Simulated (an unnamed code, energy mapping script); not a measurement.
**Spin model of EuFe2P2 from collinear orders**

Aim: the exchange couplings of EuFe2P2 from the energies of a few collinear orders, and the ordering temperature that they give.

Calculated with the unnamed code; PBE with U = 9 eV on Eu f, ortho-atomic projectors; plane waves, U on orthogonalised atomic orbitals unless named otherwise, collinear spin, no spin–orbit coupling.

**Measured values to reproduce.**

“Magnetic ordering and dense Kondo behaviour in EuFe2P2” (2010, arxiv:1005.0516) reports for EuFe2P2, ThCr2Si2-type, by magnetization, Arrott plot (polycrystal with trace Fe2P): ordering temperature (Curie temperature of Eu sublattice) 29 K [a second transition, possibly helimagnetic, follows at 26 K; earlier report gave 27 K].

## 1. Starting point

The structure is tetragonal, space group I4/mmm (No. 139). The conventional cell has a = 3.776 Å, b = 3.776 Å, c = 10.802 Å, α = 90.00°, β = 90.00°, γ = 90.00°. Nearest to Eu lie 10 P at 3.13 to 3.77 Å and 8 Fe at 3.30 Å and 4 Eu at 3.78 Å. Nearest to Fe lie 4 P at 2.17 Å and 4 Fe at 2.67 Å and 4 Eu at 3.30 Å. P has 4 Fe at 2.17 Å and 5 Eu at 3.13 to 3.77 Å and 9 P at 3.26 to 3.78 Å nearest. Farther neighbours are not listed.

The cell comes from a database of computed structures, and need not be the one that the compound takes in experiment.

The U corrects the self-interaction that lets semilocal functionals spread d and f electrons too far. Its value here is typed, not computed.

## 2. Seed run in the crystal's own cell

A corrected shell can settle in several orbital fillings. One parallel run, with an occupation width a fifth wider than the orders use, therefore is to supply the occupation matrices. All orders start from them.

Input file input.yaml:

```yaml
crystal:
  lattice:
    - [-1.887986163, 1.887986163, 5.401146499]
    - [1.887986163, -1.887986163, 5.401146499]
    - [1.887986163, 1.887986163, -5.401146499]
  atoms:
    - { symbol: Eu, position: [0.0, 0.0, 0.0], spin: 7.0 }
    - { symbol: Fe, position: [0.75, 0.25, 0.5] }
    - { symbol: Fe, position: [0.25, 0.75, 0.5] }
    - { symbol: P, position: [0.65069117, 0.65069117, 0.0] }
    - { symbol: P, position: [0.34930883, 0.34930883, 0.0] }
magnetization:
  spin_polarized: true
kpoints:
  mp_grid: { grid: [12, 12, 12] }
hamiltonian:
  xc: pbe
  hubbard:
    sites: [{ species: Eu, l: f, u_eff: 9.0 }]
    projectors: ortho-atomic
scf:
  occupations: { method: fermi_dirac, width: 0.12 }
output:
  eigenvalues: true
```

On the command line:

```sh
$ dft run input.yaml --threads 4 --pin off --max-ram 8192MiB --backend cpu --events-out ev --progress --plain --runs-dir out
```

Numbers of over 12 decimals in the logs are rounded to 6 here.

Log:

```text
basis.fft_grid_basis auto: the FFT boxes are laid along the combinations [[1, 0, 1], [0, 1, 1], [0, 0, 1]] of the cell's own vectors, 3.776, 3.776 and 6.025 Å long. The dense box has 27×27×45 points. Along the cell's own vectors, as sized, it would have 45×45×45, 2.78 times as many. Of the 16 symmetry operations that the crystal satisfies within crystal.symmetry.tolerance (time reversal apart; of a slab, those that k [...]
Engine: dft, aarch64-unknown-linux-gnu
Pseudopotentials: kind: paw
Pseudopotential: Eu, paw, valence charge 17, recommended cutoff 420 eV (normal), Eu.paw
Pseudopotential: Fe, paw, valence charge 16, recommended cutoff 420 eV (normal), Fe.paw
Pseudopotential: P, paw, valence charge 5, recommended cutoff 420 eV (normal), P.paw
Functional definition: PBE
  parameter kappa = 0.804
  parameter beta = 0.066725
  exchange = pbe_x(kappa = kappa, mu = beta*pi^2/3)
  correlation = pbe_c(beta = beta)
Crystal: 5 atoms, lattice volume = 77.009 Å³
Basis set: ecut = 420 eV, 1487 PW (Γ), FFT grids on a1+a3, a2+a3, a3
Bands: 43, of which v1, the nominal top of the filled ones, is band 30 counted from 1 (29 counted from 0)
Symmetry: 16 space group operations
Space group: I4/mmm (ITA 139), of the structure as read, at distance tolerance 4.3e-5 Å
Magnetic group: BNS 139.531 (UNI 1191), of the structure as read, at distance tolerance 4.3e-5 Å
k-points: 163 of 1728
Non-local potential: Eu, projectors of the file, l = 0: 3, l = 1: 2, l = 2: 2, l = 3: 3
Non-local potential: Fe, projectors of the file, l = 0: 3, l = 1: 2, l = 2: 3, l = 3: 1
Non-local potential: P, projectors of the file, l = 0: 2, l = 1: 2, l = 2: 2
PAW form: soft (Blöchl's): semilocal exchange-correlation on the pseudo side does not see the compensation charge
PAW one-centre angular grid: Eu, 590 points (default); XC on 64 Gauss nodes
PAW one-centre angular grid: Fe, 590 points (default); XC on 64 Gauss nodes
PAW one-centre angular grid: P, 110 points (default); XC on 64 Gauss nodes
Initial density: superposition of atomic densities (chi_scale 0.1, normalization cell)
Starting moments: Σ|m| = 8 μB on 2 of 5 sites
Initial wavefunctions: pseudopotential atomic-orbital guess
Functional: x = pbe(κ = 0.804, μ = 0.219515), c = pbe(β = 0.066725)
SCF iter   1: F=—  HF=-19239.156466 eV  |F-HF|=—  |Δ(HF+E_count)|=         —  Δρ=1.29e-1 (↑1.29e-1 ↓9.88e-2)  dr2=5.61e0  dr2_m=8.56e0  M=3.004 μB ∫|m|=11.248 μB  β_m=0.30  ethr=3.10e-3  ⟨swp⟩=6.6  Hψ=58319  notcnv=0  defer=16
preconditioner: auto → Kerker (q_TF=auto, 2.610 Å⁻¹)  [metal: Δε(μ)=0.001 eV  Ē_g=11.540 eV  σ=0.120 eV  W_gap=0.00  n_scr=24 (ndim 8)  ℏωp=27.1 eV  f_vac=0.000  D(μ)=4.14/eV (n_scr^D=32)]
[...]
SCF iter   5: F=—  HF=-19242.796290 eV  |F-HF|=—  |Δ(HF+E_count)|=   1.36e-5  Δρ=5.52e-5 (↑3.57e-5 ↓5.52e-5)  dr2=1.31e-5  dr2_m=1.99e-7  M=6.992 μB ∫|m|=7.275 μB  β_m=0.56  ethr=1.19e-7  ⟨swp⟩=2.3  Hψ=20296  notcnv=0
SCF iter   6: F=—  HF=-19242.796289 eV  |F-HF|=—  |Δ(HF+E_count)|=   1.40e-6  Δρ=3.89e-5 (↑2.91e-5 ↓3.89e-5)  dr2=3.20e-6  dr2_m=4.17e-8  M=6.993 μB ∫|m|=7.275 μB  β_m=0.76  ethr=2.22e-8  ⟨swp⟩=2.0  Hψ=20232  notcnv=0
SCF iter   7: F=—  HF=-19242.796288 eV  |F-HF|=—  |Δ(HF+E_count)|=   4.95e-7  Δρ=2.27e-5 (↑2.27e-5 ↓1.77e-5)  dr2=1.50e-6  dr2_m=5.07e-9  M=6.993 μB ∫|m|=7.275 μB  β_m=0.88  ethr=5.42e-9  ⟨swp⟩=2.0  Hψ=20309  notcnv=0
SCF iter   8: F=—  HF=-19242.796288 eV  |F-HF|=—  |Δ(HF+E_count)|=   5.83e-8  Δρ=1.22e-5 (↑1.22e-5 ↓1.07e-5)  dr2=4.30e-7  dr2_m=1.56e-9  M=6.993 μB ∫|m|=7.275 μB  β_m=0.87  ethr=2.54e-9  ⟨swp⟩=1.1  Hψ=14050  notcnv=0
SCF iter   9: F=-19242.796288 eV  HF=-19242.796288 eV  |F-HF|=1.43e-9  |Δ(HF+E_count)|=   3.94e-8  Δρ=1.45e-6 (↑1.45e-6 ↓8.03e-7)  dr2=2.40e-9  dr2_m=2.45e-10  M=6.993 μB ∫|m|=7.275 μB  ethr=1.69e-10  ⟨swp⟩=3.8  Hψ=47866  notcnv=0
SCF 1 converged in 9 iterations: F = -19242.796288 eV  dr2 = 2.40e-9
[...]
SCF converged after 31 iterations (22 of them in the search for the orbital order of the open f shells)
Magnetization: 6.9929 μB (32.9964 up, 26.0036 down)
Absolute magnetization: 7.2747 μB (∫|ρ↑−ρ↓|, with the PAW one-centre terms)
Spin contamination: 0.1758 ħ² per cell (⟨S²⟩ above its minimum at these occupations)
Per-site moments (μB) at R_I (Å): [(6.922104, 1.289928), (-0.043299, 0.895734), (-0.043299, 0.895734), (-0.017536, 0.895734), (-0.017536, 0.895734)]
Free energy (F): -19242.796288 eV
Harris-Foulkes:  -19242.796288 eV  (|F-HF|=1.43e-9)
Internal energy: -19242.673651 eV  (E = F + TS)
E sigma→0 (E₀):  -19242.734970 eV
Entropy (-TS):   -0.122637 eV (-24.527 meV/atom)
Fermi energy:    14.662011 eV
--- Per-component energies (eV) ---
  E_band       = -430.912244
  E_kinetic    = 1218.383909
  E_local      = -7818.647867  (includes V_loc(G=0)·N_el)
  E_nonlocal   = 975.315169
  E_hartree    = 3349.534787
  E_xc         = -544.137375
  E_vxc        = -639.106787  (∫ρ·V_xc dr)
  E_hubbard    = 0.293240  (on-site DFT+U / exact-exchange correction)
  E_vhub       = -30.719289  (the Hubbard potential's part of the band-sum identity)
  E_paw        = -10259.860465  (= ΣΔE_a)
  E_vpaw       = -835.205839  (= ΣTr[D̂ρ^β])
  E_aug_tail   = 0.001813  (compensation charges beyond the density's cutoff)
  E_ewald      = -6163.556861
  E_smearing   = -0.122637  (= −TS)
  E_closure    = -0.000000  (closes the sum)
  Σ components = -19242.796288   (vs F -19242.796288, Δ=0.00e0)
--- Band table (eV; the first three rows and the last of 326) ---
  k-point 0 ↑: bands = [... 26 lower, 12.0299, 12.0299, 13.8551, 13.9758, 14.1985, 14.4625, 14.4625, 14.8775, ... 9 higher]
  k-point 1 ↑: bands = [... 26 lower, 12.0065, 12.0342, 13.8677, 13.9172, 14.1148, 14.3354, 14.3806, 14.8999, ... 9 higher]
  k-point 2 ↑: bands = [... 26 lower, 12.0754, 12.0899, 13.6919, 13.9154, 13.9878, 14.0304, 14.1502, 14.9406, ... 9 higher]
  k-point 162 ↓: bands = [... 26 lower, 15.2572, 15.6364, 16.6217, 17.8360, 17.8360, 18.9504, 20.0701, 20.4255, ... 9 higher]
Occupation matrices written to <dir>
```

The job ended after 2.8 min (4 threads of Arm Neoverse V2, shared host; peak memory 1.2 GiB).

In the SCF lines HF is the Harris–Foulkes energy and dr2 the Hartree energy of the density residual, in eV; the loop may stop once dr2 is under the threshold and the program's other checks hold. Hψ counts applications of the Hamiltonian.

This step gave:

| Item | Value |
| --- | --- |
| final state | ferromagnetic |
| electrons in the corrected shells | 6.957 e |
| largest moment | 6.922 μB |

## 3. Run 1 (parallel; cell A, 10 atoms)

The parallel order is the zero of energy for this cell and mesh.

Input file input.yaml:

```yaml
crystal:
  lattice:
    - [3.775972326, 0.0, 0.0]
    - [-1.887986163, 1.887986163, 5.401146499]
    - [0.0, -7.551944652, 0.0]
  atoms:
    - { symbol: Eu, position: [0.0, 0.0, 0.5], spin: 7.0 }
    - { symbol: Eu, position: [0.0, 0.0, 0.0], spin: 7.0 }
    - { symbol: Fe, position: [0.25, 0.5, 0.375] }
    - { symbol: Fe, position: [0.25, 0.5, 0.875] }
    - { symbol: Fe, position: [0.75, 0.5, 0.625] }
    - { symbol: Fe, position: [0.75, 0.5, 0.125] }
    - { symbol: P, position: [0.65069117, 0.30138234, 0.825345585] }
    - { symbol: P, position: [0.65069117, 0.30138234, 0.325345585] }
    - { symbol: P, position: [0.34930883, 0.69861766, 0.674654415] }
    - { symbol: P, position: [0.34930883, 0.69861766, 0.174654415] }
magnetization:
  spin_polarized: true
kpoints:
  mp_grid: { grid: [9, 9, 5] }
hamiltonian:
  xc: pbe
  hubbard:
    sites:
      - { species: Eu, l: f, u_eff: 9.0 }
      - { site: 0, l: f, u_eff: 9.0, starting_ns: [{ spin: up, occupation_matrix: eu1_major }, { spin: down, occupation_matrix: eu1_minor }] }
      - { site: 1, l: f, u_eff: 9.0, starting_ns: [{ spin: up, occupation_matrix: eu1_major }, { spin: down, occupation_matrix: eu1_minor }] }
    projectors: ortho-atomic
    occupation_matrices:
      eu1_major:
        matrix:
          - [0.995, 0.0, 0.0, 0.0, 0.0, 0.0, 0.0]
          - [0.0, 0.993, 0.0, 0.0, 0.0, -0.001, 0.0]
          - [0.0, 0.0, 0.993, 0.0, 0.0, 0.0, 0.001]
          - [0.0, 0.0, 0.0, 0.992, 0.0, 0.0, 0.0]
          - [0.0, 0.0, 0.0, 0.0, 0.987, 0.0, 0.0]
          - [0.0, -0.001, 0.0, 0.0, 0.0, 0.993, 0.0]
          - [0.0, 0.0, 0.001, 0.0, 0.0, 0.0, 0.993]
      eu1_minor:
        matrix:
          - [0.002, 0.0, 0.0, 0.0, 0.0, 0.0, 0.0]
          - [0.0, 0.002, 0.0, 0.0, 0.0, 0.0, 0.0]
          - [0.0, 0.0, 0.002, 0.0, 0.0, 0.0, 0.0]
          - [0.0, 0.0, 0.0, 0.001, 0.0, 0.0, 0.0]
          - [0.0, 0.0, 0.0, 0.0, 0.003, 0.0, 0.0]
          - [0.0, 0.0, 0.0, 0.0, 0.0, 0.001, 0.0]
          - [0.0, 0.0, 0.0, 0.0, 0.0, 0.0, 0.001]
scf:
  occupations: { method: fermi_dirac, width: 0.1 }
output:
  eigenvalues: true
```

Log:

```text
[...]
Crystal: 10 atoms, lattice volume = 154.019 Å³
Basis set: ecut = 420 eV, 2999 PW (Γ)
Bands: 80, of which v1, the nominal top of the filled ones, is band 59 counted from 1 (58 counted from 0)
Symmetry: 8 space group operations
[...]
k-points: 115 of 405
[...]
Starting moments: Σ|m| = 14 μB on 2 of 10 sites
[...]
SCF iter   1: F=—  HF=-38484.481012 eV  |F-HF|=—  |Δ(HF+E_count)|=         —  Δρ=2.34e-1 (↑2.34e-1 ↓1.80e-1)  dr2=1.96e1  dr2_m=5.87e1  M=14.299 μB ∫|m|=14.704 μB  β_m=1.00  ethr=3.10e-3  ⟨swp⟩=7.6  Hψ=77838  notcnv=0  defer=24
[...]
SCF iter   7: F=—  HF=-38484.982510 eV  |F-HF|=—  |Δ(HF+E_count)|=   8.27e-1  Δρ=2.12e-3 (↑2.12e-3 ↓1.66e-3)  dr2=9.91e-3  dr2_m=2.59e-3  M=13.991 μB ∫|m|=14.498 μB  β_m=0.30  ethr=3.21e-5  ⟨swp⟩=2.1  Hψ=28979  notcnv=0  defer=1523
[...]
spin-set hold released at iteration 7 (site moments contracting): the magnetisation degrees of freedom join the quasi-Newton model from the next iteration; the mixer history was flushed
SCF iter   8: F=—  HF=-38485.273404 eV  |F-HF|=—  |Δ(HF+E_count)|=   2.91e-1  Δρ=1.44e-3 (↑1.32e-3 ↓1.44e-3)  dr2=3.33e-3  dr2_m=1.93e-3  M=13.992 μB ∫|m|=14.507 μB  β_m=0.65  ethr=8.40e-6  ⟨swp⟩=2.1  Hψ=24151  notcnv=0  defer=1523
[...]
SCF iter  18: F=-38485.556026 eV  HF=-38485.556026 eV  |F-HF|=9.17e-10  |Δ(HF+E_count)|=   3.69e-7  Δρ=8.22e-7 (↑8.22e-7 ↓3.70e-7)  dr2=1.62e-9  dr2_m=1.90e-10  M=13.976 μB ∫|m|=14.548 μB  ethr=3.73e-11  ⟨swp⟩=2.5  Hψ=68037  notcnv=0
SCF 1 converged in 18 iterations: F = -38485.556026 eV  dr2 = 1.62e-9
[...]
SCF converged after 18 iterations
an eigenvalue changed by more than its tolerance at an iteration that met the thresholds in force, so the SCF went on 2 times, its first undamped step at iteration 16: the last check found none over its tolerance
Magnetization: 13.9761 μB (65.9880 up, 52.0120 down)
Absolute magnetization: 14.5485 μB (∫|ρ↑−ρ↓|, with the PAW one-centre terms)
[...]
Per-site moments (μB) at R_I (Å): [(6.921456, 1.289928), (6.921456, 1.289928), (-0.044276, 0.895734), (-0.044276, 0.895734), (-0.044276, 0.895734), (-0.044276, 0.895734), (-0.017570, 0.895734), (-0.017570, 0.895734), (-0.017570, 0.895734), (-0.017570, 0.895734)]
Free energy (F): -38485.556026 eV
[...]
Internal energy: -38485.393083 eV  (E = F + TS)
E sigma→0 (E₀):  -38485.474554 eV
Entropy (-TS):   -0.162942 eV (-16.294 meV/atom)
Fermi energy:    14.661598 eV
[...]
--- Specified on-site occupations, and those of the state reported ---
  electrons in the specified blocks: 13.9160 specified, 13.9141 found
  site 0 (l=f) ↓: largest change of an orbital's occupation 0.0005; electrons 0.0120 specified, 0.0113 found; spectral distance 0.0008
[...]
site 1 (l=f) ↑: largest change of an orbital's occupation 0.0004; electrons 6.9460 specified, 6.9458 found; spectral distance 0.0006
[...]
--- Band table (eV; the first three rows and the last of 230) ---
  k-point 0 ↑: bands = [... 55 lower, 12.8668, 13.0727, 13.1272, 13.2084, 13.8022, 13.8595, 13.9329, 13.9813, ... 17 higher]
  k-point 1 ↑: bands = [... 55 lower, 12.6108, 13.2179, 13.3231, 13.4227, 13.8431, 13.8581, 13.9149, 14.0049, ... 17 higher]
  k-point 2 ↑: bands = [... 55 lower, 12.3402, 13.4213, 13.6235, 13.6346, 13.8077, 13.9266, 13.9841, 14.0456, ... 17 higher]
  k-point 114 ↓: bands = [... 55 lower, 15.7309, 15.7669, 15.8366, 16.0048, 16.3843, 18.7512, 19.2519, 19.7420, ... 17 higher]
Occupation matrices written to <dir>
```

Run time: 99 s. Hardware: 4 threads; peak memory 2.4 GiB.

Spin moment in the sphere by atom:

```
atom  spin moment in the sphere (μB)
 Eu1                            6.92
 Eu2                            6.92
 Fe3                           -0.04
 Fe4                           -0.04
 Fe5                           -0.04
 Fe6                           -0.04
  P7                           -0.02
  P8                           -0.02
  P9                           -0.02
 P10                           -0.02
```

The run ends ferromagnetic.

## 4. Order 2: compensated +−, cell A of 10 atoms

This order reverses 2 of the 4 neighbours at 3.78 Å, 4 of the 4 neighbours at 5.34 Å and 4 of the 8 neighbours at 6.03 Å, counted for an average magnetic atom.

input.yaml, as its differences from that of step 3:

```diff
@@ -7,3 +7,3 @@
     - { symbol: Eu, position: [0.0, 0.0, 0.5], spin: 7.0 }
-    - { symbol: Eu, position: [0.0, 0.0, 0.0], spin: 7.0 }
+    - { symbol: Eu, position: [0.0, 0.0, 0.0], spin: -7.0 }
     - { symbol: Fe, position: [0.25, 0.5, 0.375] }
@@ -26,3 +26,3 @@
       - { site: 0, l: f, u_eff: 9.0, starting_ns: [{ spin: up, occupation_matrix: eu1_major }, { spin: down, occupation_matrix: eu1_minor }] }
-      - { site: 1, l: f, u_eff: 9.0, starting_ns: [{ spin: up, occupation_matrix: eu1_major }, { spin: down, occupation_matrix: eu1_minor }] }
+      - { site: 1, l: f, u_eff: 9.0, starting_ns: [{ spin: up, occupation_matrix: eu1_minor }, { spin: down, occupation_matrix: eu1_major }] }
     projectors: ortho-atomic
```

Log:

```text
[...]
Crystal: 10 atoms, lattice volume = 154.019 Å³
Basis set: ecut = 420 eV, 2999 PW (Γ)
Bands: 80, of which v1, the nominal top of the filled ones, is band 59 counted from 1 (58 counted from 0)
Symmetry: 4 space group operations
[...]
k-points: 115 of 405
[...]
Starting moments: Σ|m| = 14 μB on 2 of 10 sites
Starting magnetic order: antiferromagnet; a translation exchanges its spin sublattices: spin-degenerate at every k-point
[...]
SCF iter   1: F=—  HF=-38484.560236 eV  |F-HF|=—  |Δ(HF+E_count)|=         —  Δρ=2.09e-1 (↑2.09e-1 ↓2.09e-1)  dr2=1.96e1  dr2_m=5.87e1  M=0.000 μB ∫|m|=14.528 μB  β_m=1.00  ethr=3.10e-3  ⟨swp⟩=6.5  Hψ=38773  notcnv=0  defer=516
[...]
SCF iter  17: F=-38485.540634 eV  HF=-38485.540634 eV  |F-HF|=8.67e-9  |Δ(HF+E_count)|=   4.42e-8  Δρ=1.85e-6 (↑1.85e-6 ↓1.85e-6)  dr2=1.66e-8  dr2_m=1.62e-9  M=0.000 μB ∫|m|=14.311 μB  ethr=8.47e-11  ⟨swp⟩=15.2  Hψ=50924  notcnv=0
SCF 1 converged in 17 iterations: F = -38485.540634 eV  dr2 = 1.66e-8
[...]
SCF converged after 17 iterations
Magnetization: 0.0000 μB (59.0000 up, 59.0000 down)
Absolute magnetization: 14.3235 μB (∫|ρ↑−ρ↓|, with the PAW one-centre terms)
[...]
Per-site moments (μB) at R_I (Å): [(6.910033, 1.289928), (-6.910033, 1.289928), (-0.017251, 0.895734), (0.017251, 0.895734), (-0.017251, 0.895734), (0.017251, 0.895734), (-0.00015868, 0.895734), (0.00015868, 0.895734), (0.00015868, 0.895734), (-0.00015868, 0.895734)]
Free energy (F): -38485.540634 eV
[...]
Internal energy: -38485.379841 eV  (E = F + TS)
E sigma→0 (E₀):  -38485.460238 eV
Entropy (-TS):   -0.160794 eV (-16.079 meV/atom)
Fermi energy:    14.667421 eV
[...]
--- Specified on-site occupations, and those of the state reported ---
  electrons in the specified blocks: 13.9160 specified, 13.9162 found
[...]
--- Band table (eV; the first three rows and the last of 230) ---
  k-point 0 ↑: bands = [... 55 lower, 13.9090, 14.2300, 14.4874, 14.4889, 15.1610, 15.2879, 15.7738, 15.9300, ... 17 higher]
  k-point 1 ↑: bands = [... 55 lower, 13.9766, 14.1641, 14.3928, 14.4268, 15.1573, 15.3648, 15.5439, 15.8246, ... 17 higher]
  k-point 2 ↑: bands = [... 55 lower, 14.0235, 14.1463, 14.1632, 14.3021, 14.9947, 15.3034, 15.5705, 15.8243, ... 17 higher]
  k-point 114 ↓: bands = [... 55 lower, 13.5832, 13.6523, 14.0415, 14.0554, 14.6814, 14.9037, 15.3003, 15.7458, ... 17 higher]
Occupation matrices written to <dir>
```

The job ended after 38 s (4 threads; peak memory 2.3 GiB).

Spin moment in the sphere by atom:

| atom | spin moment in the sphere (μB) |
| --- | --- |
| Eu1 | 6.91 |
| Eu2 | -6.91 |
| Fe3 | -0.02 |
| Fe4 | 0.02 |
| Fe5 | -0.02 |
| Fe6 | 0.02 |
| P7 | 0.00 |
| P8 | 0.00 |
| P9 | 0.00 |
| P10 | 0.00 |

The run ends antiferromagnetic, 7.16 meV a magnetic atom above the parallel order of its cell (energies taken at zero occupation width, not the printed F).

[end of part 1 of 3]

[Logs and program files are shortened in this print: banners, set-up blocks, solver, clock and traceback lines can be left out without a mark of their own.]

[Logs are printed without paths, hosts, clocks, repeated set-up lines and the standing remarks that a program may print on its own settings, such as how far it seeks lower states.]

[Hosts, paths, dates, database ids (printed as entryN), source tags and the programs' standing remarks are cut or masked in the printed files.]

[Where a cell is said to come from a database of computed structures, the database is the Materials Project.]
